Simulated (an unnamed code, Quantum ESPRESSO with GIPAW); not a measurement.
# RbBH4: telling polymorphs apart by 11B NMR

All values are calculated: GIPAW with PBE, plane-wave PAW files from pslibrary 1.0.0 recipes, without spin-orbit coupling and without the macroscopic shape term, which differs by a few ppm between crystals (Quantum ESPRESSO with GIPAW, a patched development version); field gradients by the unnamed code, PAW set soft_2.

The cells are database entries; some may be high-pressure or high-temperature forms.

2 structures of RbBH4 from crystal databases, some of which may be hypothetical or stable only far from ambient conditions:

```tsv
form	space group	atoms in the primitive cell	its edges (Å)	geometry	B sites
A	C222	6	3.71, 3.71, 3.91	hydrogen atoms relaxed	BH4 (1 atom)
B	I-42m	12	5.27, 5.27, 5.27	hydrogen atoms relaxed	BH4 (2 atoms)
```

One of them gives these 11B lines:

```tsv
σ_iso (ppm)	relative area	span (ppm)	|C_Q| (MHz)	η_Q
125.2	1	4.2	0.08	0.21
```

Q: Which of the structures gives this set of lines?

Form A (C222). The calculated lines of all forms:

```tsv
form	σ_iso (ppm)	relative area	span (ppm)	|C_Q| (MHz)	η_Q
A	125.2	1	4.2	0.08	0.21
B	124.2	1	9.1	0.12	0.16
```

What tells it apart: from B, the span (4 against 9 ppm).

Wall times in the study that this comes from, which may hold more runs than are used here (RbBH4), on shared hosts:

| program | run | level | atoms | k-mesh | cutoff | hardware | wall time |
| --- | --- | --- | --- | --- | --- | --- | --- |
| unnamed code | SCF and fields at the nuclei | PBE | 12 | 6×6×6 | 420 eV | 4 threads of Arm Neoverse V1 | 2.9 s |
| unnamed code | SCF and fields at the nuclei | PBE | 6 | 7×7×6 | 420 eV | 2 threads of Arm Neoverse V2 | 2.5 s |

Each time is that of one step. Some steps read the files of earlier runs, which need not all be listed here.

[Logs are printed without paths, hosts, clocks, repeated set-up lines and the standing remarks that a program may print on its own settings, such as how far it seeks lower states.]

[Hosts, paths, dates, database ids (printed as entryN), source tags and the programs' standing remarks are cut or masked in the printed files.]

[This study's Quantum ESPRESSO runs used a patched development version (8.0dev).]
